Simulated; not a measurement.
# CdSe: convergence and level of theory in optics

How far do the settings move the optical read-outs of CdSe?

Calculated with an electronic-structure code; DFT, PBE, plane-wave PAW, default files, scalar-relativistic, independent-particle optical response without local fields.

This is a report of a sequence of runs, with most program output left out.

In doubt: masses and optical values from hybrid runs of this build are listed as unsure, which bears on optical spectra.

## (1) Starting point

It takes space group F-43m (No. 216, cubic). Conventional cell: a = 6.141 Å, b = 6.141 Å, c = 6.141 Å, α = 90.00°, β = 90.00°, γ = 90.00°. Cd has 4 Se at 2.66 Å nearest. Nearest to Se lie 4 Cd at 2.66 Å. Farther neighbours and most contacts between anions are not listed.

## (2) Spectrum

The spectrum is a sum over vertical transitions between filled and empty bands at the fixed density, so many empty bands are needed.

Input file input.yaml:

```yaml
crystal:
  lattice:
    - [0.0, 3.0702711986, 3.0702711986]
    - [3.0702711986, 0.0, 3.0702711986]
    - [3.0702711986, 3.0702711986, 0.0]
  atoms:
    - { symbol: Cd, position: [0.0, 0.0, 0.0] }
    - { symbol: Se, position: [0.25, 0.25, 0.25] }
kpoints:
  mp_grid: { grid: [6, 6, 6] }
scf:
  occupations: { method: fixed }
hamiltonian:
  xc: pbe
  pseudopotentials: { kind: paw }
output:
  optics:
    e_range: [0, 20]
    de: 0.05
    sigma: 0.1
    nscf_kmesh: { grid: [8, 8, 8] }
    bands: { spectra_wanted_up_to: 20 }
```

Started as:

```bash
$ dft run input.yaml --threads 4 --pin off --max-ram 8192MiB --backend cpu --events-out ev --progress --plain --runs-dir out
```

Run time: 12 s. Hardware: 4 threads of Arm Neoverse V1, shared host; peak memory 0.73 GiB.

This step gave:

| Quantity | Value |
| --- | --- |
| electronic dielectric constant ε∞, mean over x, y and z (by symmetry where fewer were run) | 8.307 |
| absorption onset, first axis (α over 10⁴ cm⁻¹, or the direct gap if that lies higher) | 0.6313 eV |
| main peak of Im epsilon, first axis | 5.142 eV |
| centre of weight of the strongest loss peak in the window | 14.82 eV |
| photocurrent from vertical transitions in a film 500 nm thick on a perfect mirror (two passes), AM1.5G, no front reflection, all carriers collected | 60.99 mA/cm² |
| least direct gap on the mesh | 0.5485 eV |
| bands summed | 46 |
| spectra valid up to | 31.34 eV |
| program's estimate of the k-sum error in Im epsilon | 0.2 % |
| electrons in the f-sum | 15.00 |

The Im ε, any direction has structure finer than the step of the table below, so its rows give means over 0.5 eV, whole bins alone (the curve runs from 0 to 20 eV). Peaks (eV: height): 3.15: 7.59, 5.15: 12.4, 6.65: 8.84.

Im ε, any direction against photon energy; means over each step:

```
photon energy (eV)  Im ε, any direction
               0.5                0.454
               1.0                 1.77
               1.5                 2.09
               2.0                 2.42
               2.5                 3.13
               3.0                 5.92
               3.5                 6.45
               4.0                 5.32
               4.5                 5.14
               5.0                 9.30
               5.5                 9.00
               6.0                 5.83
               6.5                 6.77
               7.0                 7.45
               7.5                 5.98
               8.0                 3.50
               8.5                 2.29
               9.0                 1.68
               9.5                 1.46
              10.0                 1.42
              10.5                 1.48
              11.0                 1.35
              11.5                 1.17
              12.0                0.790
              12.5                0.718
              13.0                0.805
              13.5                0.725
              14.0                 1.06
              14.5                0.798
              15.0                0.640
              15.5                0.574
              16.0                0.550
              16.5                0.492
              17.0                0.609
              17.5                0.420
              18.0                0.303
              18.5                0.356
              19.0                0.443
              19.5                0.481
```

## (3) Base functional on a coarse mesh, 6×6×6

To tell the functional's effect from that of the sum over k, the base functional is repeated as a sum at the points of a coarse mesh.

input.yaml, the sections that differ from step 2:

```yaml
kpoints:
  mp_grid: { grid: [5, 5, 5] }
scf:
  occupations: { method: fixed }
  n_extra_bands: 12
output:
  optics:
    e_range: [0, 12]
    de: 0.05
    sigma: 0.2
    nscf_kmesh: { grid: [6, 6, 6] }
    kdotp_interpolation: "off"
    bands: scf
# crystal, hamiltonian: as in step 2
```

It took 2 s on 4 threads; peak memory 0.32 GiB.

This step gave:

* electronic dielectric constant ε∞, mean over x, y and z (by symmetry where fewer were run): 21.38
* centre of weight of the strongest loss peak in the window: 0.95 eV
* least direct gap on the mesh: 0.5451 eV
* bands summed: 30
* spectra valid up to: 16.44 eV
* electrons in the f-sum: 10.71

The sum runs over mesh points 0.30 Å⁻¹ apart with no interpolation, so peaks are partly noise of the mesh and static values carry its error.

The runs together. The Im ε by photon energy; read off at these points:

```
photon energy (eV)  base run  base functional on a coarse mesh, 6×6×6
              0.00         0                                        0
              0.50     0.190                                     29.2
              1.00      1.80                                    0.174
              1.50      2.08                                  0.00556
              2.00      2.41                                     9.54
              2.50      3.07                                    0.188
              3.00      5.98                                     13.2
              3.15      7.59                                     9.41
              3.50      6.41                                    0.316
              4.00      5.28                                     11.4
              4.10      5.16                                     14.2
              4.50      5.06                                     2.82
              5.00      9.69                                     11.1
              5.15      12.4                                     13.6
              5.50      9.21                                     4.10
              6.00      5.57                                     7.07
              6.50      6.55                                     10.8
              6.65      8.84                                     10.1
              7.00      7.13                                     6.56
              7.15      8.01                                     6.10
              7.50      5.97                                     6.40
              8.00      3.38                                     3.49
              8.50      2.26                                     2.93
              9.00      1.63                                    0.590
              9.50      1.41                                     1.30
             10.00      1.40                                     1.49
             10.50      1.51                                     1.55
             11.00      1.34                                     1.45
             11.50      1.23                                    0.752
             12.00     0.764                                     1.10
             12.50     0.689                                        -
             13.00     0.838                                        -
             13.50     0.683                                        -
             14.00      1.19                                        -
             14.50     0.774                                        -
             15.00     0.639                                        -
             15.50     0.569                                        -
             16.00     0.552                                        -
             16.50     0.454                                        -
             17.00     0.615                                        -
             17.50     0.413                                        -
             18.00     0.297                                        -
             18.50     0.351                                        -
             19.00     0.444                                        -
             19.50     0.485                                        -
             20.00     0.594                                        -
```

ε∞ goes from 8.31 to 21.4 and the least direct gap goes from 0.548 to 0.545 eV, in 16 % of the base run's time. The lines are 0.2 eV wide here and 0.1 eV there, which moves peaks by itself. This run lacks the estimate for the higher bands; the summed bands alone gave 8.23 in the other.

## (4) Hybrid HSE06

With a share of exact exchange the empty bands move up; the electron-hole attraction is still left out at this level.

This step: DFT, HSE06, plane-wave PAW, default files, scalar-relativistic, independent-particle optical response without local fields.

input.yaml: that of step 3 with these lines changed.

```diff
@@ -14,3 +14,3 @@
 hamiltonian:
-  xc: pbe
+  xc: hse06
   pseudopotentials: { kind: paw }
@@ -22,3 +22,2 @@
     nscf_kmesh: { grid: [6, 6, 6] }
-    kdotp_interpolation: "off"
     bands: scf
```

It took 6.4 min on 4 threads; peak memory 1.4 GiB; 25 min of CPU time.

Read-outs, printed or worked out from the files:

| Property | Result |
| --- | --- |
| electronic dielectric constant ε∞, mean over x, y and z (by symmetry where fewer were run) | 6.339 |
| least direct gap on the mesh | 1.482 eV |
| spectra valid up to | 11.22 eV |
| electrons in the f-sum | 11.68 |

The sum runs over mesh points 0.30 Å⁻¹ apart with no interpolation, so peaks are partly noise of the mesh and static values carry its error.

The runs together. The Im ε by photon energy; read off at these points:

```
photon energy (eV)  yardstick  hybrid HSE06
             0.000          0             0
             0.250       3.48             0
             0.500       29.2             0
             0.550       30.7             0
             0.750       10.8             0
             1.000      0.174        0.0164
             1.250     1.3e-4          1.42
             1.500    0.00556          5.38
             1.750       1.10         0.899
             2.000       9.54       0.00659
             2.250       3.64        2.7e-5
             2.500      0.188        0.0363
             2.750       5.03          2.33
             3.000       13.2          6.56
             3.250       5.33         0.811
             3.500      0.316         0.140
             3.750       1.19          3.93
             4.000       11.4          9.41
             4.100       14.2          8.45
             4.250       11.7          4.59
             4.500       2.82         0.260
             4.750       2.65         0.367
             5.000       11.1          7.03
             5.100       13.6          11.3
             5.200       12.7          12.6
             5.250       11.2          11.9
             5.500       4.10          4.57
             5.750       6.94          2.63
             6.000       7.07          8.78
             6.100       4.75          10.8
             6.250       4.44          9.05
             6.500       10.8          5.09
             6.550       11.0          4.34
             6.750       8.45          4.27
             7.000       6.56          8.37
             7.250       5.08          3.98
             7.500       6.40          8.54
             7.750       4.10          9.26
             8.000       3.49          6.21
             8.250       4.67          5.56
             8.500       2.93          5.85
             8.750       1.68          4.99
             9.000      0.590          2.19
             9.250      0.924          4.62
             9.500       1.30          3.76
             9.750       1.48          2.46
            10.000       1.49          1.23
            10.250       1.85         0.700
            10.500       1.55         0.939
            10.750       1.41          1.28
            11.000       1.45          1.44
            11.250       1.09             -
            11.500      0.752             -
            11.750       1.36             -
            12.000       1.10             -
```

Against “base functional on a coarse mesh, 6×6×6”: ε∞ goes from 21.4 to 6.34 and the least direct gap goes from 0.545 to 1.48 eV, at 196 times that run's time.

## (5) Functional LDA

Another local or semilocal functional on the same cell shows how much of the result is the choice of functional.

This step: DFT, LDA, plane-wave PAW, default files, scalar-relativistic, independent-particle optical response without local fields.

Input file input.yaml:

```yaml
crystal:
  lattice:
    - [0.0, 3.0702711986, 3.0702711986]
    - [3.0702711986, 0.0, 3.0702711986]
    - [3.0702711986, 3.0702711986, 0.0]
  atoms:
    - { symbol: Cd, position: [0.0, 0.0, 0.0] }
    - { symbol: Se, position: [0.25, 0.25, 0.25] }
kpoints:
  mp_grid: { grid: [6, 6, 6] }
scf:
  occupations: { method: fixed }
hamiltonian:
  xc: lda
  pseudopotentials: { kind: paw }
output:
  optics:
    e_range: [0, 20]
    de: 0.05
    sigma: 0.1
    nscf_kmesh: { grid: [8, 8, 8] }
    bands: { spectra_wanted_up_to: 20 }
```

It took 23 s on 4 threads; peak memory 0.68 GiB.

Numbers from this step:

| Property | Result |
| --- | --- |
| electronic dielectric constant ε∞, mean over x, y and z (by symmetry where fewer were run) | 9.919 |
| absorption onset, first axis (α over 10⁴ cm⁻¹, or the direct gap if that lies higher) | 0.3966 eV |
| main peak of Im epsilon, first axis | 4.977 eV |
| centre of weight of the strongest loss peak in the window | 14.68 eV |
| photocurrent from vertical transitions in a film 500 nm thick on a perfect mirror (two passes), AM1.5G, no front reflection, all carriers collected | 66.23 mA/cm² |
| least direct gap on the mesh | 0.2705 eV |
| bands summed | 46 |
| spectra valid up to | 31.16 eV |
| program's estimate of the k-sum error in Im epsilon | 0.12 % |
| electrons in the f-sum | 15.04 |

The Im ε has structure finer than the step of the table below, so its rows give means over 0.5 eV, whole bins alone (the curve runs from 0 to 20 eV). Peaks (eV: height): base run 3.15: 7.59, 5.15: 12.4, 6.65: 8.84; functional LDA 2.95: 8.17, 5.00: 12.5, 6.50: 8.90.

The runs together. Im ε against photon energy; means over each step:

```
photon energy (eV)  base run  functional LDA
               0.5     0.454            1.74
               1.0      1.77            2.30
               1.5      2.09            2.52
               2.0      2.42            2.93
               2.5      3.13            4.16
               3.0      5.92            7.47
               3.5      6.45            6.20
               4.0      5.32            5.30
               4.5      5.14            5.74
               5.0      9.30            10.8
               5.5      9.00            8.27
               6.0      5.83            5.41
               6.5      6.77            7.49
               7.0      7.45            7.27
               7.5      5.98            5.41
               8.0      3.50            3.02
               8.5      2.29            2.13
               9.0      1.68            1.55
               9.5      1.46            1.49
              10.0      1.42            1.39
              10.5      1.48            1.49
              11.0      1.35            1.28
              11.5      1.17            1.01
              12.0     0.790           0.759
              12.5     0.718           0.729
              13.0     0.805           0.775
              13.5     0.725           0.787
              14.0      1.06            1.07
              14.5     0.798           0.739
              15.0     0.640           0.609
              15.5     0.574           0.590
              16.0     0.550           0.510
              16.5     0.492           0.520
              17.0     0.609           0.611
              17.5     0.420           0.378
              18.0     0.303           0.304
              18.5     0.356           0.383
              19.0     0.443           0.453
              19.5     0.481           0.472
```

ε∞ goes from 8.31 to 9.92, the least direct gap goes from 0.548 to 0.270 eV, the onset goes from 0.631 to 0.397 eV and the main peak goes from 5.14 to 4.98 eV, at 1.9 times the base run's time.

## (6) Functional r2SCAN

r2SCAN is a meta-GGA; through the kinetic-energy density it tends to open gaps somewhat over a GGA.

This step: DFT, r2SCAN, plane-wave PAW, default files, scalar-relativistic, independent-particle optical response without local fields.

input.yaml: that of step 5 with these lines changed.

```diff
@@ -13,3 +13,3 @@
 hamiltonian:
-  xc: lda
+  xc: r2scan
   pseudopotentials: { kind: paw }
```

The job ended after 19 s (4 threads; peak memory 0.86 GiB; 74 s of CPU time).

Numbers from this step:

```
electronic dielectric constant ε∞, mean over x, y and z (by symmetry where fewer were run)                                                          : 6.711
absorption onset, first axis (α over 10⁴ cm⁻¹, or the direct gap if that lies higher)                                                               : 1.081 eV
main peak of Im epsilon, first axis                                                                                                                 : 5.528 eV
centre of weight of the strongest loss peak in the window                                                                                           : 15.42 eV
photocurrent from vertical transitions in a film 500 nm thick on a perfect mirror (two passes), AM1.5G, no front reflection, all carriers collected : 43.89 mA/cm²
least direct gap on the mesh                                                                                                                        : 1.030 eV
spectra valid up to                                                                                                                                 : 32.62 eV
program's estimate of the k-sum error in Im epsilon                                                                                                 : 0.19 %
electrons in the f-sum                                                                                                                              : 15.57
```

(Part 1 of 2 ends here.)

[Logs are printed without paths, hosts, clocks, repeated set-up lines and the standing remarks that a program may print on its own settings, such as how far it seeks lower states.]

[Hosts, paths, dates, database ids (printed as entryN), source tags and the programs' standing remarks are cut or masked in the printed files.]
